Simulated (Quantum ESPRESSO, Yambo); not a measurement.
# SnS2 (P-3m1): Bethe-Salpeter spectra with Yambo, part 3 of 3

Aim: follow the lowest exciton of SnS2 (P-3m1) as the mesh is refined.

Quantum ESPRESSO 7.5 and Yambo 5.3.0; PBE and many-body steps on it, plane waves. Known limits of the many-body steps: not at the basis limit; no spin-orbit coupling in some runs; coarse k mesh; bindings not settled in the k mesh.

So far. Step 8 (Empty states on the mesh, 6×6×4 mesh, 64 bands): On this mesh the gap is 1.441 eV. Step 10 (k mesh (6×6×4)): The lowest state lies at 2.430 eV, 0.370 eV under the direct gap.

**11. Empty states on the mesh, 9×9×6 mesh, 64 bands**

This step: Quantum ESPRESSO 7.5; DFT, PBE with spin-orbit coupling, plane waves, norm-conserving pseudopotentials.

Contents of pw.in:

```
&control
  calculation = 'nscf'
  prefix = 'x'
  outdir = 'o'
  pseudo_dir = 'pseudo'
/
&system
  ibrav = 0
  nat = 3
  ntyp = 2
  ecutwfc = 84.0
  nbnd = 64
  force_symmorphic = .true.
  noncolin = .true.
  lspinorb = .true.
/
&electrons
  conv_thr = 1e-9
  electron_maxstep = 80
  diago_full_acc = .true.
  diago_thr_init = 5e-6
/
ATOMIC_SPECIES
  Sn 118.71 Sn.upf
  S 32.06 S.upf
CELL_PARAMETERS angstrom
  3.6455998776 0.0000000284 0.0000000000
  -1.8227999634 3.1571820918 0.0000000000
  0.0000000000 0.0000000000 5.8934000000
ATOMIC_POSITIONS crystal
  Sn 0.0000000000 0.0000000000 0.0000000000
  S 0.3333333333 0.6666666667 0.2527495428
  S 0.6666666667 0.3333333333 0.7472504572
K_POINTS automatic
  9 9 6 0 0 0
```

The run is started by

```sh
$ OMP_NUM_THREADS=1 mpirun -n 8 pw.x -nk 4 -in pw.in > pw.out
```

The program printed:

```text
[banner, memory and clock lines left out]
Program PWSCF v.7.5 starts

     Atomic positions and unit cell read from directory:
     o/x.save/

     Message from routine setup:
     using ibrav=0 with symmetry is DISCOURAGED, use correct ibrav instead

     bravais-lattice index     =            0
     lattice parameter (alat)  =       6.8892  a.u.
     unit-cell volume          =     457.7530 (a.u.)^3
     number of atoms/cell      =            3
     number of atomic types    =            2
     number of electrons       =        34.00
[...]
k = 0.0000 0.0000 0.1031 (  5883 PWs)   bands (ev):

  -121.3803-121.3803 -82.4341 -82.4341 -74.8732 -74.8732 -74.8673 -74.8673
[...]
k = 0.0000 0.0000 0.2062 (  5912 PWs)   bands (ev):

  -121.3803-121.3803 -82.4342 -82.4342 -74.8732 -74.8732 -74.8674 -74.8674
[...]
17.4408  17.4408  19.5464  19.5464  19.5610  19.5610  19.6130  19.6130
    20.2775  20.2775  20.5163  20.5163  20.5541  20.5541  23.3741  23.3743

          k = 0.0000 0.0000-0.3093 (  5936 PWs)   bands (ev):

     [... further k-points ...]

     highest occupied, lowest unoccupied level (ev):     7.4623    8.8110

     XML data file, pseudopotentials, collected wavefunctions
```

Wall time 54 s (8 MPI ranks of Arm Neoverse V2, shared host); peak memory 0.72 GiB; 7 min of CPU time.

This step gave:

| Quantity | Value |
| --- | --- |
| gap | 1.349 eV |
| k of the valence top | 0, 0.1111, 0 |
| k of the conduction bottom | 0, 0.4444, 0.3333 |
| least direct gap | 1.892 eV |
| k points computed | 62 |
| lowest point of the top converged band, above the valence top | 14.11 eV |

On this mesh the gap is 1.349 eV.

**12. Conversion and set-up**

This step: Yambo 5.3.0; conversion and set-up on PBE with spin-orbit coupling, plane waves, norm-conserving pseudopotentials.

The run is started by

```sh
$ (cd o/x.save; p2y > p2y.log; mv SAVE ../..); yambo > setup.log
```

The program printed:

```text
 Yambo, version 5.3.0

 [02] CORE Variables Setup
 =========================

  [02.01] Unit cells
  ==================

  Cell kind             :  HCP
  Atoms in the cell     :  Sn  S
  number of Sn atoms    :  1
  number of S  atoms    :  2

  List of atomic masses
  Mass of Sn    :  118.7100
  Mass of S     :  32.06000

  List of atomic coordinates    : [cc]
  Sn1       :  0.000000  0.000000  0.000000  order 1
  S1       : -0.313360E-7   3.97747      2.81485     order 2
  S2       :  3.444593  1.988737  8.322063  order 3

[...]
Q [ 1]         [rlu]:  0.000000  0.000000  0.000000
 Q [ 2]         [rlu]:  0.000000  0.000000  0.166667
 Q [ 3]         [rlu]:  0.000000  0.000000  0.333333
[...]
Q [ 8]         [rlu]:  0.23822E-16  0.11111     -0.50000
 Q [ 9]         [rlu]:  0.47643E-16  0.22222       0.0000
 Q [10]         [rlu]:  0.47643E-16  0.22222      0.16667
     [... 38 further rows ...]
 Q [49]         [rlu]:  0.23822E-16  0.11111     -0.16667
 Q [50]         [rlu]:  0.23822E-16  0.11111     -0.33333

 Remaining 12 points informations can be written running with -fatlog

  [03.01] X indexes
  =================

   [03.01.01] Sigma indexes
   ========================

 [06] Game Over & Game summary
```

**13. k mesh (9×9×6)**

This step: Bethe-Salpeter equation on PBE with a scissors shift with spin-orbit coupling, plane waves, norm-conserving pseudopotentials.

Contents of bse7.in:

```
optics
bss
bse
em1s
dipoles
rim_cut
RandQpts= 1000000
RandGvec= 1 RL
Chimod= "HARTREE"
BSKmod= "SEX"
BSEmod= "resonant"
BSSmod= "d"
BSENGexx= 20 Ry
BSENGBlk= 4 Ry
% BSEQptR
 1 | 1 |
%
% BSEBands
 31 | 36 |
%
% BEnRange
 0 | 5 | eV
%
% BDmRange
 0.1 | 0.1 | eV
%
BEnSteps= 101
% BLongDir
 1 | 0 | 0 |
%
% BndsRnXs
 9 | 64 |
%
NGsBlkXs= 4 Ry
% LongDrXs
 1 | 1 | 1 |
%
% KfnQP_E
 0.911 | 1.0 | 1.0 |
%
WRbsWF
FFTGvecs= 38 Ry
```

The run is started by

```sh
$ OMP_NUM_THREADS=2 mpirun -n 4 yambo -F bse7.in -J bse7 -C bse7 > bse7.log
```

The program printed:

```text
 Yambo, version 5.3.0

 [02] CORE Variables Setup
 =========================

  [... cell, symmetries and grids as in the set-up ...]

  [02.05] Energies & Occupations
  ==============================

  [X] === General ===
  [X] Electronic Temperature                        :  0.000000  0.000000 [eV K]
  [X] Bosonic    Temperature                        :  0.000000  0.000000 [eV K]
  [X] Finite Temperature mode                       : no
  [X] El. density                                   :  0.50124E+24 [cm-3]
  [X] Fermi Level                                   :  7.462294 [eV]

  [X] === Gaps and Widths ===
  [X] Conduction Band Min                           :  1.348710 [eV]
  [X] Valence Band Max                              :  0.000000 [eV]
  [X] Filled Bands                                  :   34
  [X] Empty Bands                                   :   35   64
  [X] Direct Gap                                    :  1.892016 [eV]
  [X] Direct Gap localized at k                     :  19
  [X] Indirect Gap                                  :  1.348710 [eV]
  [X] Indirect Gap between kpts                     :   5  19
  [X] Last valence band width                       :  1.441899 [eV]
  [X] 1st conduction band width                     :  1.770624 [eV]

 [03] Transferred momenta grid and indexing
 ==========================================

 [BZ sampling] Q-grid is User defined and/or read from the database

 IBZ Q-points                                      :   62
 BZ  Q-points                                      :   486

 K/Q-points units:
 rlu = crystal or reduced units; cc = cartesian coordinates; iku = interal k-units

 Q [ 1]         [rlu]:  0.000000  0.000000  0.000000
 Q [ 2]         [rlu]:  0.000000  0.000000  0.166667
[...]
X matrix size                                    :   73
  X band range                                     :    9   64
  X e/h energy range                               : -1.000000 -1.000000 [eV]
  X Time ordering                                  : T
  X Hxc Kernel                                     : HARTREE
  X Drude frequency                                :  0.000000  0.000000
  X poles                                          :  100.0000 [o/o]
  RL vectors in the sum                            :  1809
  [r,Vnl] included                                 : yes
  Field direction                                  :  0.577350E-5  0.577350E-5  0.577350E-5
  BZ energy Double Grid                            : no
  BZ energy DbGd points                            : 0
  BZ Q point size factor                           : -1.000000
  X Optical Averaged directions                    : none

 [08] Bethe Salpeter Equation driver
 ===================================

  [08.01] Bethe Salpeter Equation @q1
  ===================================

   [08.01.01] Transition pre-analysis @q1
   ======================================

   [08.01.02] Transition Groups build-up @q1
   =========================================

   [BSK] Transition groups (total):  124
   [BSK] Size (resonant):   3888
   [BSK]         (total):   3888
   [BSK] N. of matrices :  1

   [08.01.03] Loading Dipoles @q1
   ==============================

   [08.01.04] Independent Particles properties @q1
   ===============================================

   ==========================================================

   [BSE] Exchange components :   699
   [BSE] Correlation components :    73   439

    [08.01.05.01] Screened interaction header I/O
    =============================================

    [08.01.05.02] Main kernel loop
    ==============================

    [08.01.05.03] Wave-Function Phases
    ==================================

    [BSE] WF phases found       :  66.08423 [o/o]

   [08.01.06] BSE solver(s) @q1
   ============================

   [08.01.07] Diago Solver @q1
   ===========================

 [11] Game Over & Game summary
```

This step gave:

| Quantity | Value |
| --- | --- |
| transitions in the window | 3888 |
| direct gap of the transition levels | 2.803 eV |
| lowest state | 2.495 eV |
| first strong exciton (over a fiftieth of the strongest listed) | 2.633 eV |
| binding of the lowest state below the direct gap | 0.3082 eV |
| Coulomb term of one mesh cell | 0.1725 eV |

The binding is 1.8 times the screened Coulomb term of one mesh cell (0.17 eV), so it is not shown settled.

The lowest state lies at 2.495 eV, 0.308 eV under the direct gap.

Field along x; broadening 0.1 eV; transition window only. Limits: finite bands, cutoff and mesh; exciton not shown settled in the k mesh. ε₂ against photon energy; read off at these points:

```csv
photon energy (eV),BSE,no electron-hole interaction
0.00,0.0156,0.0134
0.15,0.0171,0.0145
0.25,0.0182,0.0154
0.40,0.0201,0.0169
0.55,0.0223,0.0185
0.70,0.0249,0.0205
0.80,0.0269,0.0219
0.95,0.0304,0.0245
1.10,0.0347,0.0275
1.20,0.0381,0.0298
1.35,0.0442,0.0340
1.50,0.0521,0.0392
1.60,0.0586,0.0434
1.75,0.0713,0.0511
1.90,0.0893,0.0614
2.05,0.116,0.0757
2.15,0.143,0.0886
2.30,0.210,0.117
2.45,0.367,0.166
2.55,0.647,0.227
2.70,1.55,0.464
2.85,1.64,1.10
2.95,1.83,1.42
3.10,3.30,1.18
3.25,3.45,2.10
3.40,3.68,2.94
3.50,4.23,3.16
3.55,4.32,3.29
3.65,3.77,3.71
3.80,3.14,4.09
3.90,2.67,4.30
4.05,2.60,3.24
4.20,3.10,2.76
4.30,2.71,3.09
4.45,1.51,3.38
4.60,0.694,2.60
4.75,0.376,1.10
4.85,0.267,0.634
5.00,0.162,0.351
```

The window of bands is narrower than in the first exciton run, so this row is not like for like with it.

**14. Empty states on the mesh, 12×12×6 mesh, 64 bands**

This step: Quantum ESPRESSO 7.5; DFT, PBE with spin-orbit coupling, plane waves, norm-conserving pseudopotentials.

Edit pw.in of step 11 so:

```diff
@@ -34,2 +34,2 @@
 K_POINTS automatic
-  9 9 6 0 0 0
+  12 12 6 0 0 0
```

The run is started by

```sh
$ OMP_NUM_THREADS=1 mpirun -n 8 pw.x -nk 4 -in pw.in > pw.out
```

The program printed:

```text
[banner, memory and clock lines left out]
Program PWSCF v.7.5 starts

     Atomic positions and unit cell read from directory:
     o/x.save/

     Message from routine setup:
     using ibrav=0 with symmetry is DISCOURAGED, use correct ibrav instead

     bravais-lattice index     =            0
     lattice parameter (alat)  =       6.8892  a.u.
     unit-cell volume          =     457.7530 (a.u.)^3
     number of atoms/cell      =            3
     number of atomic types    =            2
     number of electrons       =        34.00
[...]
3        S      tau(   3) = (   0.5000000   0.2886751   1.2079894  )

     number of k points=   100

     Number of k-points >= 100: set verbosity='high' to print them.

     Dense  grid:    47651 G-vectors     FFT dimensions: (  45,  45,  72)

     The potential is recalculated from file :
     o/x.save/charge-density

     Starting wfcs are   42 randomized atomic wfcs +   22 random wfcs

     Band Structure Calculation

     End of band structure calculation

     Number of k-points >= 100: set verbosity='high' to print the bands.

     highest occupied, lowest unoccupied level (ev):     7.4791    8.8410

     XML data file, pseudopotentials, collected wavefunctions
```

Wall time 87 s (8 MPI ranks); peak memory 0.72 GiB; 11 min of CPU time.

Numbers from this step:

```yaml
gap: 1.362 eV
k_of_the_valence_top: 0.0833, 0.0833, 0
k_of_the_conduction_bottom: 0, 0.4167, 0.3333
least_direct_gap: 1.911 eV
k_points_computed: 100
lowest_point_of_the_top_converged_band_above_the_valence_top: 14.10 eV
```

On this mesh the gap is 1.362 eV.

**15. Conversion and set-up**

This step: Yambo 5.3.0; conversion and set-up on PBE with spin-orbit coupling, plane waves, norm-conserving pseudopotentials.

The run is started by

```sh
$ (cd o/x.save; p2y > p2y.log; mv SAVE ../..); yambo > setup.log
```

The program printed:

```text
 Yambo, version 5.3.0

 [02] CORE Variables Setup
 =========================

  [02.01] Unit cells
  ==================

  Cell kind             :  HCP
  Atoms in the cell     :  Sn  S
  number of Sn atoms    :  1
  number of S  atoms    :  2

  List of atomic masses
  Mass of Sn    :  118.7100
  Mass of S     :  32.06000

  List of atomic coordinates    : [cc]
  Sn1       :  0.000000  0.000000  0.000000  order 1
  S1       : -0.313360E-7   3.97747      2.81485     order 2
  S2       :  3.444593  1.988737  8.322063  order 3

[...]
BZ  Q-points                                      :   864

 K/Q-points units:
 rlu = crystal or reduced units; cc = cartesian coordinates; iku = interal k-units

 Q [  1]        [rlu]:  0.000000  0.000000  0.000000
 Q [  2]        [rlu]:  0.000000  0.000000  0.166667
 Q [  3]        [rlu]:  0.000000  0.000000  0.333333
[...]
[... 38 further rows ...]
 Q [ 49]        [rlu]:  0.166667  0.166667  0.000000
 Q [ 50]        [rlu]:  0.166667  0.166667  0.166667

 Remaining 50 points informations can be written running with -fatlog

  [03.01] X indexes
  =================

   [03.01.01] Sigma indexes
   ========================

 [06] Game Over & Game summary
```

**16. k mesh (12×12×6)**

This step: Bethe-Salpeter equation on PBE with a scissors shift with spin-orbit coupling, plane waves, norm-conserving pseudopotentials.

bse9.in is the same as bse7.in of step 13.

The run is started by

```sh
$ OMP_NUM_THREADS=2 mpirun -n 4 yambo -F bse9.in -J bse9 -C bse9 > bse9.log
```

The program printed:

```text
 Yambo, version 5.3.0

 [02] CORE Variables Setup
 =========================

  [... cell, symmetries and grids as in the set-up ...]

  [02.05] Energies & Occupations
  ==============================

  [X] === General ===
  [X] Electronic Temperature                        :  0.000000  0.000000 [eV K]
  [X] Bosonic    Temperature                        :  0.000000  0.000000 [eV K]
  [X] Finite Temperature mode                       : no
  [X] El. density                                   :  0.50124E+24 [cm-3]
[...]
[08.01.04] Independent Particles properties @q1
   ===============================================

   ==========================================================

   [BSE] Exchange components :   699
   [BSE] Correlation components :    73   439

    [08.01.05.01] Screened interaction header I/O
    =============================================

    [08.01.05.02] Main kernel loop
    ==============================

    [08.01.05.03] Wave-Function Phases
    ==================================

    [BSE] WF phases found       :  72.47222 [o/o]

   [08.01.06] BSE solver(s) @q1
   ============================

   [08.01.07] Diago Solver @q1
   ===========================

 [11] Game Over & Game summary
```

Numbers from this step:

| Quantity | Value |
| --- | --- |
| transitions in the window | 6912 |
| direct gap of the transition levels | 2.822 eV |
| lowest state | 2.519 eV |
| first strong exciton (over a fiftieth of the strongest listed) | 2.670 eV |
| binding of the lowest state below the direct gap | 0.3032 eV |
| Coulomb term of one mesh cell | 0.1431 eV |

The lowest state lies at 2.519 eV, 0.303 eV under the direct gap.

Field along x; broadening 0.1 eV; transition window only. Limits: finite bands, cutoff and mesh. Table of ε₂ by photon energy; read off at these points:

```csv
photon energy (eV),BSE,no electron-hole interaction
0.0,0.0156,0.0134
0.2,0.0176,0.0149
0.4,0.0200,0.0168
0.6,0.0230,0.0191
0.8,0.0267,0.0218
1.0,0.0314,0.0253
1.2,0.0376,0.0296
1.4,0.0459,0.0353
1.6,0.0575,0.0429
1.8,0.0747,0.0535
2.0,0.102,0.0691
2.2,0.152,0.0940
2.4,0.269,0.140
2.6,0.761,0.256
2.8,1.64,0.801
3.0,2.33,1.36
3.2,3.40,1.77
3.4,3.72,2.79
3.6,4.29,3.27
3.8,3.17,4.52
4.0,2.94,3.82
4.2,2.40,3.43
4.4,1.86,2.71
4.6,0.909,2.47
4.8,0.344,1.07
5.0,0.169,0.361
```

The window of bands is narrower than in the first exciton run, so this row is not like for like with it.

**17. Spectrum in a wider window**

Contents of bse10.in:

```
optics
bss
bse
em1s
dipoles
rim_cut
RandQpts= 1000000
RandGvec= 1 RL
Chimod= "HARTREE"
BSKmod= "SEX"
BSEmod= "resonant"
BSSmod= "h"
BSENGexx= 20 Ry
BSENGBlk= 4 Ry
% BSEQptR
 1 | 1 |
%
% BSEBands
 31 | 38 |
%
% BEnRange
 0 | 8 | eV
%
% BDmRange
 0.1 | 0.1 | eV
%
BEnSteps= 161
% BLongDir
 1 | 0 | 0 |
%
% BndsRnXs
 9 | 64 |
%
NGsBlkXs= 4 Ry
% LongDrXs
 1 | 1 | 1 |
%
% KfnQP_E
 0.911 | 1.0 | 1.0 |
%
BSHayTrs= -0.02
FFTGvecs= 38 Ry
```

The run is started by

```sh
$ OMP_NUM_THREADS=2 mpirun -n 4 yambo -F bse10.in -J bse10,bse9_W -C bse10 > bse10.log
```

The program printed:

```text
 Yambo, version 5.3.0

 [02] CORE Variables Setup
 =========================

  [... cell, symmetries and grids as in the set-up ...]

  [02.05] Energies & Occupations
  ==============================

  [X] === General ===
  [X] Electronic Temperature                        :  0.000000  0.000000 [eV K]
  [X] Bosonic    Temperature                        :  0.000000  0.000000 [eV K]
  [X] Finite Temperature mode                       : no
  [X] El. density                                   :  0.50124E+24 [cm-3]
[...]
[08.01.07] Haydock Solver in the optics basis @q1 using the hermitian scheme
   ============================================================================

   Accuracy (requested)      : -0.020000 [o/o]

   [WARNING] [EPS_extend] Possible inaccuracy in the EPS prolungation

   [WARNING] [EPS_extend] Possible inaccuracy in the EPS prolungation

   [WARNING] [EPS_extend] Possible inaccuracy in the EPS prolungation

   [WARNING] [EPS_extend] Possible inaccuracy in the EPS prolungation

   [WARNING] [EPS_extend] Possible inaccuracy in the EPS prolungation

   [WARNING] [EPS_extend] Possible inaccuracy in the EPS prolungation
   Iterations                :   63

 [11] Game Over & Game summary
```

This step gave:

| Quantity | Value |
| --- | --- |
| transitions in the window | 13824 |
| direct gap of the transition levels | 2.822 eV |

Field along x; broadening 0.1 eV; transition window only. Limits: finite bands, cutoff and mesh; exciton not shown settled in the k mesh. ε₂ against photon energy; read off at these points:

```csv
photon energy (eV),BSE,no electron-hole interaction
0.000,0.0318,0.0262
0.250,0.0360,0.0293
0.500,0.0412,0.0332
0.750,0.0478,0.0379
1.000,0.0563,0.0438
1.250,0.0676,0.0515
1.500,0.0836,0.0617
1.750,0.107,0.0762
2.000,0.147,0.0982
2.250,0.228,0.136
2.500,0.496,0.221
2.750,1.56,0.623
3.000,2.52,1.41
3.250,3.79,2.09
3.500,4.37,3.16
3.600,4.76,3.36
3.750,3.88,4.28
3.800,3.62,4.63
4.000,3.46,3.96
4.250,3.21,3.66
4.500,3.07,3.08
4.750,4.13,2.40
5.000,5.49,2.23
5.250,8.30,3.54
5.450,14.3,3.89
5.500,13.3,4.07
5.750,7.57,8.38
6.000,6.65,8.19
6.250,3.82,10.9
6.350,2.72,11.8
6.500,1.93,9.15
6.750,1.15,4.62
7.000,0.813,2.57
7.250,0.524,1.51
7.500,0.429,1.05
7.750,0.318,0.807
8.000,0.190,0.650
```

**18. The runs together**

```csv
run,mesh,transitions,broadening (eV),direct gap (eV),lowest state (eV),binding (eV),mesh cell's term (eV),tallest peak (eV),height
excitons,3×3×2,360,0.1,2.829,2.486,0.344,0.352,4.35,48.9
k mesh (6×6×4),6×6×4,1728,0.1,2.800,2.430,0.370,0.248,4.40,14.5
k mesh (9×9×6),9×9×6,3888,0.1,2.803,2.495,0.308,0.172,3.55,4.32
k mesh (12×12×6),12×12×6,6912,0.1,2.822,2.519,0.303,0.143,3.60,4.29
spectrum in a wider window,12×12×6,13824,0.1,2.822,-,-,-,5.45,14.3
```

**19. What came out**

```json
{"excitons": "lowest state 2.486 eV (not settled in the k mesh)", "k mesh (6×6×4)": "lowest state 2.430 eV (not settled in the k mesh)", "k mesh (9×9×6)": "lowest state 2.495 eV (not settled in the k mesh)", "k mesh (12×12×6)": "lowest state 2.519 eV", "spectrum in a wider window": "tallest peak 5.5 eV"}
```

In words: On the 3×3×2 mesh the lowest exciton lies at 2.486 eV, 0.344 eV below the direct gap; one cell of the mesh carries a screened Coulomb term of 0.35 eV by a cubic estimate, rough for this lattice, so this binding is not shown settled. Between the two densest meshes the binding falls by 0.17 of the fall in the mesh cell's term (the screened Coulomb energy of a charge repeated on the supercell that the mesh stands for), so it has nearly stopped following the mesh. k mesh (6×6×4), against «excitons (3×3×2)»: the lowest state moves by −0.056 eV (keys changed: BSEBands, the mesh and the band window). k mesh (9×9×6), against «k mesh (6×6×4)»: the lowest state moves by +0.065 eV (keys changed: BSEBands, the mesh and the band window). k mesh (12×12×6), against «k mesh (9×9×6)»: the lowest state moves by +0.024 eV. Spectrum in a wider window, against «k mesh (12×12×6)»: the tallest peak goes from 3.60 eV to 5.45 eV (keys changed: BSEBands, BSSmod, BEnRange, BSHayTrs, BEnSteps and the band window). Lines within a few meV of each other can be one level split by numerical noise, or distinct levels. Screening is static and electronic alone, and only transitions inside the band window count. The 3×3×2 mesh is coarse for this cell, which bears on the long-range parts of exchange and screening.

[Paths, hosts, dates, memory and timing lines, banners, echoed tables and standing remarks are left out of the program output.]

[Logs are printed without paths, hosts, clocks, repeated set-up lines and the standing remarks that a program may print on its own settings, such as how far it seeks lower states.]

[Runs of the session that timed out or met a known fault of the program may be left out.]

[Hosts, paths, dates, database ids (printed as entryN), source tags and the programs' standing remarks are cut or masked in the printed files.]
